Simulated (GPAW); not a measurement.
# Bands by layer and vacuum level of bilayer T-SnO2, part 2 of 4

Aim: the bands that angle-resolved photoemission would see on bilayer T-SnO2, and the vacuum level. Spin–orbit coupling is left out of the bands unless a step names it.

GPAW 26.7.0; DFT, LDA, PAW datasets of GPAW, plane waves, scalar-relativistic.

So far, gap on the k-mesh (eV): step 2 (the crystal that the slab is cut from) 1.95.

## 3. Relaxation

System of this step: SnO2. The cell holds 6 atoms: 4 O and 2 Sn. Its edges and angles: a = 3.231 Å, b = 3.231 Å, c = 22.427 Å, α = 90.0°, β = 90.0°, γ = 120.0°. It derives from SnO2. How the cell was made: sheets cut from a layered crystal; 2 sheets. Regions: L1, 1 atom (1 O); L2, 1 atom (1 Sn); L3, 1 atom (1 O); mid, 1 atom (1 O); rest, 2 atoms (1 Sn and 1 O). Vacuum lies along c.

Levels and vacuum steps follow bond lengths, so the atoms are relaxed first.

The input, run.py:

```python
import json
import numpy as np
from ase import Atoms
from ase.parallel import paropen
from gpaw import GPAW, PW, FermiDirac, Mixer, MixerDif, setup_paths
from ase.constraints import FixAtoms
from ase.optimize import BFGS

atoms = Atoms(['O', 'Sn', 'O', 'O', 'Sn', 'O'],
              cell=[[3.230576, 0.0, 0.0], [-1.615288, 2.797761, 0.0], [0.0, 0.0, 22.426885]],
              scaled_positions=[[0.666667, 0.333333, 0.66558], [0.0, 0.0, 0.620286], [0.333333, 0.666667, 0.574992], [0.333333, 0.666667, 0.425008], [0.0, 0.0, 0.379714], [0.666667, 0.333333, 0.33442]],
              pbc=(True, True, True))
params = dict(mode=PW(500),
              xc='LDA',
              kpts={'size': (6, 6, 1), 'gamma': True},
              occupations=FermiDirac(0.02),
              nbands=-8,
              maxiter=200,
              txt='gs.txt',
              mixer=Mixer(0.05, 8, 80))
atoms.calc = calc = GPAW(**params)
opt = BFGS(atoms, trajectory='relax.traj', logfile='relax.log')
done = opt.run(fmax=0.03, steps=45)
atoms.get_potential_energy()
ef = calc.get_fermi_level()
nk, ns = len(calc.get_ibz_k_points()), calc.get_number_of_spins()
out = dict(free=atoms.get_potential_energy(force_consistent=True), ef=ef, nel=calc.get_number_of_electrons(), cell=atoms.cell[:], frac=atoms.get_scaled_positions(wrap=False),
           eig=[[calc.get_eigenvalues(k, s) for k in range(nk)] for s in range(ns)], forces=atoms.get_forces(apply_constraint=False), done=bool(done))
out['v'] = calc.get_electrostatic_potential().mean(axis=(0, 1))
with paropen('out.json', 'w') as f:
    json.dump(out, f, default=lambda a: a.tolist())
```

Run with:

```bash
OMP_NUM_THREADS=1 mpirun -n 4 gpaw python run.py > run.log
```

Numbers of over 12 decimals in the logs are rounded to 6 here.

Output:

```text
__  _  _
 | _ |_)|_||  |
 |__||  | ||/\| - 26.7.0

units:  Angstrom and eV
cores:  4
OpenMP: True

Versions:

Paths:

Git-hashes:

OMP_NUM_THREADS: 1

Environment variables:
  GPAW_CPUPY:          False
  GPAW_DEBUG:          False
  GPAW_MPI_BACKEND:    cgpaw
  GPAW_MPI_OPTIONS:    None
  GPAW_NO_C_EXTENSION: False
  GPAW_NO_GPU_MPI:     False
  GPAW_TRACE:          False
  GPAW_USE_GPUS:       False

Input parameters:
  mode=PW(ecut=500.0),
  kpts=MonkhorstPack(size=(6, 6, 1), gamma=True),
  maxiter=200,
  mixer=Pulay(name='pulay', nmaxold=8, beta=0.05, weight=80, sigma=0.015, g_ss=None),
  nbands=-8,
  occupations=Occupations(name='fermi-dirac', width=0.02, fixmagmom=False),
  xc=XC(name='LDA')

Diagonalizing LCAO Hamiltonian
Converting LCAO to pw mode

            O

       SnO

         O

       Sn
            O

Atoms  # Å, Bohr magnetons
|   | symbol |         x |        y |         z |    initial magnetic moments |
|---|--------|-----------|----------|-----------|-----------------------------|
| 0 |      O |  1.615290 | 0.932586 | 14.926886 | ( 0.0000,  0.0000,  0.0000) |
| 1 |     Sn |  0.000000 | 0.000000 | 13.911083 | ( 0.0000,  0.0000,  0.0000) |
| 2 |      O | -0.000002 | 1.865175 | 12.895279 | ( 0.0000,  0.0000,  0.0000) |
| 3 |      O | -0.000002 | 1.865175 |  9.531606 | ( 0.0000,  0.0000,  0.0000) |
| 4 |     Sn |  0.000000 | 0.000000 |  8.515802 | ( 0.0000,  0.0000,  0.0000) |
| 5 |      O |  1.615290 | 0.932586 |  7.499999 | ( 0.0000,  0.0000,  0.0000) |

Unit cell  # Å
| periodic |         x |        y |         z |   lengths |     angles |
|----------|-----------|----------|-----------|-----------|------------|
|      yes |  3.230576 | 0.000000 |  0.000000 |  3.230576 |  90.000000 |
|      yes | -1.615288 | 2.797761 |  0.000000 |  3.230576 |  90.000000 |
|      yes |  0.000000 | 0.000000 | 22.426885 | 22.426885 | 119.999999 |

Number of symmetries: 2
Symmetry operations  # r_c * U_cc + t_c -> r_c
|   | kind |            matrix            |
|---|------|------------------------------|
| 0 |  E   |  1, 0, 0,  0, 1, 0,  0, 0, 1 |
| 1 |  σ   |  1, 0, 0,  0, 1, 0,  0, 0,-1 |

BZ-sampling:
  Number of BZ points: 36
  Number of IBZ points: 20

  Monkhorst-Pack size: [6, 6, 1]
  Monkhorst-Pack shift: [0.083333, 0.083333, 0.0]

K-points  # in reciprocal-cell coordinates
|     |                                coordinates |     weight |
|-----|--------------------------------------------|------------|
|   0 | (  0.00000000,   0.00000000,   0.00000000) | 0.02777778 |
|   1 | (  0.00000000,   0.16666667,   0.00000000) | 0.05555556 |
|   2 | (  0.00000000,   0.33333333,   0.00000000) | 0.05555556 |
|   3 | (  0.00000000,   0.50000000,   0.00000000) | 0.02777778 |
|   4 | (  0.16666667,  -0.33333333,   0.00000000) | 0.05555556 |
|   5 | (  0.16666667,  -0.16666667,   0.00000000) | 0.05555556 |
|   6 | (  0.16666667,   0.00000000,   0.00000000) | 0.05555556 |
|   7 | (  0.16666667,   0.16666667,   0.00000000) | 0.05555556 |
|   8 | (  0.16666667,   0.33333333,   0.00000000) | 0.05555556 |
|   9 | (  0.16666667,   0.50000000,   0.00000000) | 0.05555556 |
| ... |                                            |            |
|  19 | (  0.50000000,   0.50000000,   0.00000000) | 0.02777778 |

Plane wave coefficients: 5176
Cutoff: 500.0 eV

Spin-components: 1 (collinear spins)
Bands:           34
Projectors:      32
Spin-degeneracy: 2
Datatype:        complex128

  Storage: CPU
  Wave functions: 55_520_640 bytes (13_880_160 per core)
  Projectors: 42_456_960 bytes (10_614_240 per core)

Parallelization:
  kpt:    4
  domain: 1
  band:   1

Density:
  Valence electrons: 52.0
  Components: 1
  Grid points: [ 18  18 120]
  Charge: 0.0  # |e|

Potential:
  Grid points: [ 18  18 120]

species:
  O:
    name:    Oxygen
    Z:       8.0
    valence: 6
    core:    2
    charge:  0.0  # [|e|]
    file:    O.LDA.gz
    compensation charges:
      type: gauss
      rc: 0.21  # [Å]
      lmax: 2
    cutoffs:
      filter: 1.17  # [Å]
      core: 0.83  # [Å]
    projectors
    | kind |    occ | energy [eV] | rcut [Å] |
    |------|--------|-------------|----------|
    |   2s |  2.000 |     -23.752 |    0.688 |
    |   2p |  4.000 |      -9.195 |    0.598 |
    |    s |        |       3.459 |    0.688 |
    |    p |        |      18.016 |    0.598 |
    |    d |        |       0.000 |    0.619 |

    Using partial waves for O as LCAO basis

  Sn:
    name:    Tin
    Z:       50.0
    valence: 14
    core:    36
    charge:  0.0  # [|e|]
    file:    Sn.LDA.gz
    compensation charges:
      type: gauss
      rc: 0.38  # [Å]
      lmax: 2
    cutoffs:
      filter: 2.23  # [Å]
      core: 2.35  # [Å]
    projectors
    | kind |    occ | energy [eV] | rcut [Å] |
    |------|--------|-------------|----------|
    |   5s |  2.000 |     -10.799 |    1.201 |
    |   5p |  2.000 |      -3.869 |    1.270 |
    |   4d | 10.000 |     -25.910 |    1.185 |
    |    s |        |      16.413 |    1.201 |
    |    p |        |      23.342 |    1.270 |
    |    d |        |       1.302 |    1.185 |

    Using partial waves for Sn as LCAO basis

Reference energy: -343842.805895  # eV

eigensolver:
  PPCG
  Converge bands: occupied
  niter=2

density mixing:
  Pulay-Mixer
  Linear mixing parameters: 0.05
  Old densities: 8
  Fourier metric: weight=80, sigma=0.015

occupation numbers:
  Fermi-Dirac:
    width: 0.0200  # eV

poisson solver:
  ecut: 4000.0  # eV

xc functional:
  name: None

Initialization done in: 3.552 s

convergence criteria:
- Maximum [total energy] change in last 3 cyles: 0.0005 eV / valence electron
- Maximum integral of absolute [dens]ity change: 0.0001 electrons / valence electron
- Maximum integral of absolute [eigenst]ate change: 4e-08 eV^2 / valence electron
maximum number of iterations: 200

SCF iterations
|iter     |     time |      energy | eigst |  dens |
|---------|----------|-------------|-------|-------|
|iter:   1|       0s |  -45.679597 | +0.25 |       |
|iter:   2|       1s |  -44.280445 | -1.29 | -0.90 |
|iter:   3|       2s |  -40.749571 | -0.69 | -0.96 |
|iter:   4|       4s |  -40.727071 | -1.56 | -1.35 |
|iter:   5|       5s |  -40.546885 | -2.14 | -1.49 |
|iter:   6|       6s |  -40.547007 | -3.32 | -2.34 |
|iter:   7|       7s |  -40.545317c| -4.55 | -2.57 |
|iter:   8|       9s |  -40.545342c| -4.60 | -2.80 |
|iter:   9|      10s |  -40.545223c| -5.28 | -3.07 |
|iter:  10|      11s |  -40.545222c| -6.57 | -3.39 |
|iter:  11|      12s |  -40.545161c| -5.60 | -3.42 |
|iter:  12|      14s |  -40.545161c| -7.43c| -4.21c|

Converged in 12 steps
[...]
Forces  # eV/Ang
|        x |        y |        z |
|----------|----------|----------|
| -0.00002 |  0.00001 | -0.67842 |  # O    0
|  0.00000 | -0.00000 |  0.00041 |  # Sn   1
|  0.00002 | -0.00001 |  0.66627 |  # O    2
|  0.00002 | -0.00001 | -0.66627 |  # O    3
|  0.00000 | -0.00000 | -0.00041 |  # Sn   4
| -0.00002 |  0.00001 |  0.67842 |  # O    5

Force computation time: 0.178  # s

            O

       SnO

         O

       Sn
            O

Atoms  # Å, Bohr magnetons
|   | symbol |        x |         y |         z |    initial magnetic moments |
|---|--------|----------|-----------|-----------|-----------------------------|
| 0 |      O | 1.615288 |  0.932587 | 14.854937 | ( 0.0000,  0.0000,  0.0000) |
| 1 |     Sn | 0.000000 | -0.000000 | 13.911053 | ( 0.0000,  0.0000,  0.0000) |
| 2 |      O | 0.000000 |  1.865174 | 12.965999 | ( 0.0000,  0.0000,  0.0000) |
| 3 |      O | 0.000000 |  1.865174 |  9.460886 | ( 0.0000,  0.0000,  0.0000) |
| 4 |     Sn | 0.000000 | -0.000000 |  8.515832 | ( 0.0000,  0.0000,  0.0000) |
| 5 |      O | 1.615288 |  0.932587 |  7.571948 | ( 0.0000,  0.0000,  0.0000) |

Unit cell  # Å
| periodic |         x |        y |         z |   lengths |     angles |
|----------|-----------|----------|-----------|-----------|------------|
|      yes |  3.230576 | 0.000000 |  0.000000 |  3.230576 |  90.000000 |
|      yes | -1.615288 | 2.797761 |  0.000000 |  3.230576 |  90.000000 |
|      yes |  0.000000 | 0.000000 | 22.426885 | 22.426885 | 119.999999 |

Initialization done in: 0.256 s

convergence criteria:
- Maximum [total energy] change in last 3 cyles: 0.0005 eV / valence electron
- Maximum integral of absolute [dens]ity change: 0.0001 electrons / valence electron
- Maximum integral of absolute [eigenst]ate change: 4e-08 eV^2 / valence electron
maximum number of iterations: 200

SCF iterations
|iter     |     time |      energy | eigst |  dens |
|---------|----------|-------------|-------|-------|
|iter:   1|      29s |  -41.195753 | -1.24 |       |
|iter:   2|      30s |  -41.068114 | -2.70 | -1.82 |
|iter:   3|      32s |  -40.795476 | -1.63 | -1.89 |
|iter:   4|      33s |  -40.688129 | -2.32 | -2.13 |
|iter:   5|      34s |  -40.665577 | -2.76 | -2.40 |
|iter:   6|      35s |  -40.652991 | -2.95 | -2.47 |
|iter:   7|      37s |  -40.649182c| -3.29 | -2.61 |
|iter:   8|      38s |  -40.648474c| -4.08 | -2.87 |
|iter:   9|      39s |  -40.648337c| -4.46 | -3.07 |
|iter:  10|      40s |  -40.648149c| -5.02 | -3.26 |
|iter:  11|      42s |  -40.648150c| -6.79 | -3.79 |
|iter:  12|      43s |  -40.648152c| -6.60 | -3.80 |
|iter:  13|      44s |  -40.648140c| -6.26 | -3.75 |
|iter:  14|      46s |  -40.648140c| -7.06 | -4.44c|
|iter:  15|      46s |  -40.648140c| -8.05c| -4.58c|

Converged in 15 steps
SCF loop duration: 18.067 s (1.204 s/step)
Energy contributions relative to reference atoms: (reference = -343842.805895)

Energy contributions:
  Kinetic:          48.458782
  Coulomb:         -41.292379
  Zero:             -0.599990
  External:          0.000000
  Xc:              -47.214552
  Entropy:          -0.000000
  Spinorbit:         0.000000
  ----------------------------
  Free energy:     -40.648140
  Extrapolated:    -40.648140

dipole moment: (-32.042025, 18.499447, -0.000152)  # |e|*Ang

Fermi level: -1.658
Eigenvalues  # (at kpt = [0.000, 0.000, 0.000])
| band index |      eig [eV] | occ [0-2] |
|------------|---------------|-----------|
[...]
|        ... |               |           |
[...]
Gap: 2.326 eV
Transition (v -> c):
  (s=0, k=8, n=25, [0.17, 0.33, 0.00]) -> (s=0, k=0, n=26, [0.00, 0.00, 0.00])
Direct/indirect transitions are different
Direct gap: 3.004 eV
Transition at: (s=0, k=0, n=25, [0.00, 0.00, 0.00])

Forces  # eV/Ang
|        x |        y |        z |
|----------|----------|----------|
| -0.00000 |  0.00000 |  0.09023 |  # O    0
|  0.00000 | -0.00000 | -0.01554 |  # Sn   1
|  0.00000 | -0.00000 | -0.09422 |  # O    2
|  0.00000 | -0.00000 |  0.09422 |  # O    3
|  0.00000 | -0.00000 |  0.01554 |  # Sn   4
| -0.00000 |  0.00000 | -0.09023 |  # O    5

Force computation time: 0.185  # s

            O

       SnO

         O

       Sn
            O

Atoms  # Å, Bohr magnetons
|   | symbol |         x |         y |         z |    initial magnetic moments |
|---|--------|-----------|-----------|-----------|-----------------------------|
| 0 |      O |  1.615288 |  0.932587 | 14.862188 | ( 0.0000,  0.0000,  0.0000) |
| 1 |     Sn |  0.000000 | -0.000000 | 13.910854 | ( 0.0000,  0.0000,  0.0000) |
| 2 |      O | -0.000000 |  1.865174 | 12.958807 | ( 0.0000,  0.0000,  0.0000) |
| 3 |      O | -0.000000 |  1.865174 |  9.468078 | ( 0.0000,  0.0000,  0.0000) |
| 4 |     Sn |  0.000000 | -0.000000 |  8.516031 | ( 0.0000,  0.0000,  0.0000) |
| 5 |      O |  1.615288 |  0.932587 |  7.564697 | ( 0.0000,  0.0000,  0.0000) |

Unit cell  # Å
| periodic |         x |        y |         z |   lengths |     angles |
|----------|-----------|----------|-----------|-----------|------------|
|      yes |  3.230576 | 0.000000 |  0.000000 |  3.230576 |  90.000000 |
|      yes | -1.615288 | 2.797761 |  0.000000 |  3.230576 |  90.000000 |
|      yes |  0.000000 | 0.000000 | 22.426885 | 22.426885 | 119.999999 |

Initialization done in: 0.253 s

convergence criteria:
- Maximum [total energy] change in last 3 cyles: 0.0005 eV / valence electron
- Maximum integral of absolute [dens]ity change: 0.0001 electrons / valence electron
- Maximum integral of absolute [eigenst]ate change: 4e-08 eV^2 / valence electron
maximum number of iterations: 200

SCF iterations
|iter     |     time |      energy | eigst |  dens |
|---------|----------|-------------|-------|-------|
|iter:   1|      48s |  -40.656571c| -3.07 |       |
|iter:   2|      49s |  -40.654957c| -4.65 | -2.76 |
|iter:   3|      50s |  -40.651538c| -3.61 | -2.83 |
|iter:   4|      51s |  -40.650266c| -3.94 | -3.04 |
|iter:   5|      53s |  -40.649666c| -4.09 | -3.19 |
|iter:   6|      54s |  -40.649474c| -4.74 | -3.42 |
|iter:   7|      55s |  -40.649464c| -6.09 | -3.68 |
|iter:   8|      56s |  -40.649454c| -5.79 | -3.80 |
|iter:   9|      57s |  -40.649452c| -6.75 | -4.17c|
|iter:  10|      59s |  -40.649452c| -7.40c| -4.30c|

Converged in 10 steps
SCF loop duration: 12.053 s (1.205 s/step)
Energy contributions relative to reference atoms: (reference = -343842.805895)

Energy contributions:
  Kinetic:          47.095257
  Coulomb:         -40.231184
  Zero:             -0.589326
  External:          0.000000
  Xc:              -46.924199
  Entropy:          -0.000000
  Spinorbit:         0.000000
  ----------------------------
  Free energy:     -40.649452
  Extrapolated:    -40.649452

dipole moment: (-32.044832, 18.501199, 0.000635)  # |e|*Ang

Fermi level: -1.924
Eigenvalues  # (at kpt = [0.000, 0.000, 0.000])
| band index |      eig [eV] | occ [0-2] |
|------------|---------------|-----------|
[...]
|        ... |               |           |
[...]
|         26 |        -1.242 |     0.000 |
|         27 |        -0.889 |     0.000 |
|         28 |         1.996 |     0.000 |
|         29 |         2.180 |     0.000 |
|         30 |         4.489 |     0.000 |
|         31 |         4.676 |     0.000 |
|         32 |         7.486 |     0.000 |
|         33 |         7.486 |     0.000 |

Gap: 2.316 eV
Transition (v -> c):
  (s=0, k=8, n=25, [0.17, 0.33, 0.00]) -> (s=0, k=0, n=26, [0.00, 0.00, 0.00])
Direct/indirect transitions are different
Direct gap: 2.974 eV
Transition at: (s=0, k=0, n=25, [0.00, 0.00, 0.00])

Forces  # eV/Ang
|        x |        y |        z |
|----------|----------|----------|
| -0.00000 |  0.00000 |  0.00243 |  # O    0
| -0.00000 |  0.00000 | -0.00893 |  # Sn   1
|  0.00000 | -0.00000 | -0.00935 |  # O    2
|  0.00000 | -0.00000 |  0.00935 |  # O    3
| -0.00000 |  0.00000 |  0.00893 |  # Sn   4
| -0.00000 |  0.00000 | -0.00243 |  # O    5

Force computation time: 0.175  # s
```

The job ended after 66 s (4 MPI ranks of AMD EPYC 7R32 (Zen 2), shared host; 4.4 min of CPU time).

Step by step:

```tsv
step	energy less that of the first step (eV)	largest force (eV/Å)
1	0.0000	0.8059
2	-0.0336	0.6784
3	-0.1030	0.0942
4	-0.1043	0.0094
```

The atoms that moved most (Å):

```tsv
atom	dx	dy	dz	length
O1	0.000	0.000	-0.065	0.065
O6	0.000	0.000	0.065	0.065
O3	0.000	0.000	0.064	0.064
O4	0.000	0.000	-0.064	0.064
```

Final coordinates:

```xyz
6
Lattice="3.2306 0.0000 0.0000 -1.6153 2.7978 0.0000 0.0000 0.0000 22.4269" Properties=species:S:1:pos:R:3
O     1.6153    0.9326   14.8622
Sn    0.0000    0.0000   13.9109
O     0.0000    1.8652   12.9588
O     0.0000    1.8652    9.4681
Sn    0.0000    0.0000    8.5160
O     1.6153    0.9326    7.5647
```

A gap read on the k-mesh alone can miss the band edges.

This step gave:

```yaml
free_energy: -40.65 eV
fermi_energy: -1.924 eV
gap_on_the_k_mesh: 2.316 eV
ionisation_potential_upper_face: 8.395 eV
upper_vacuum_level_less_the_lowest_empty_level_kohn_sham_affinity: 6.079 eV
ionisation_potential_lower_face: 8.395 eV
```

The relaxation ends 17 meV an atom lower, with a reported largest force of 0.0094 eV/Å.

(Continued in part 3 of 4.)

[Logs are printed without paths, hosts, clocks, repeated set-up lines and the standing remarks that a program may print on its own settings, such as how far it seeks lower states.]

[Hosts, paths, dates, database ids (printed as entryN), source tags and the programs' standing remarks are cut or masked in the printed files.]

[Maps of the electrostatic potential energy from the unnamed code leave out the sawtooth potential of an applied field or a dipole correction, so their vacuum need not be flat; work functions include it.]
